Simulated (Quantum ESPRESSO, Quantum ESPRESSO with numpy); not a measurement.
```json
{"subject": "Band extrema and thermoelectric coefficients of RbCl", "lattice_ang": [[0.0, 3.274, 3.274], [3.274, 0.0, 3.274], [3.274, 3.274, 0.0]], "atoms": [["Rb", 0.0, 0.0, 0.0], ["Cl", 0.5, 0.5, 0.5]], "method": "DFT PBEsol, scalar-relativistic, plane waves, PseudoDojo norm-conserving pseudopotentials", "program": "Quantum ESPRESSO 7.5 and Quantum ESPRESSO with numpy post-processing", "settings_of_one_run": "cutoff 58 Ry, 6×6×6 k-mesh, fixed occupations, 16 bands", "cost": "4 runs, 64 s in all on 4 MPI ranks of Intel Xeon 6975P-C (Granite Rapids), shared host (the runs of this entry)", "notes": "The database entry behind the starting cell differs from later determinations by our own check (about 0.5 % short). The valence top is 3-fold degenerate, so holes have several branches whose masses depend on direction. Spin–orbit coupling, left out here, would split a branch off, which lowers the hole density of states and the p-type Seebeck coefficient. Semilocal functionals usually give gaps that are too small, and light masses that are too light along with them. Spin–orbit coupling is left out, which can shift and split bands of the heavier elements.", "results": {"gap": "4.890 eV, direct", "valence_band_maximum": "Γ", "conduction_band_minimum": "Γ", "electron_masses_m": "0.416, 0.416, 0.416", "hole_masses_along_100_from_the_top_branch_down_m": "7.68, 7.68, 0.634", "hole_masses_along_111_from_the_top_branch_down_m": "2.74, 2.74, 0.9", "seebeck_coefficient_at_300_k_n_type_1e19_cm_minus3_x_y_z": "-194, -194, -194 µV/K", "seebeck_coefficient_at_300_k_p_type_1e19_cm_minus3_x_y_z": "595, 595, 595 µV/K"}}
```

[Launcher and loader lines and one remark on files are left out of these logs.]

[Logs are printed without paths, hosts, clocks, repeated set-up lines and the standing remarks that a program may print on its own settings, such as how far it seeks lower states.]

[Hosts, paths, dates, database ids (printed as entryN), source tags and the programs' standing remarks are cut or masked in the printed files.]
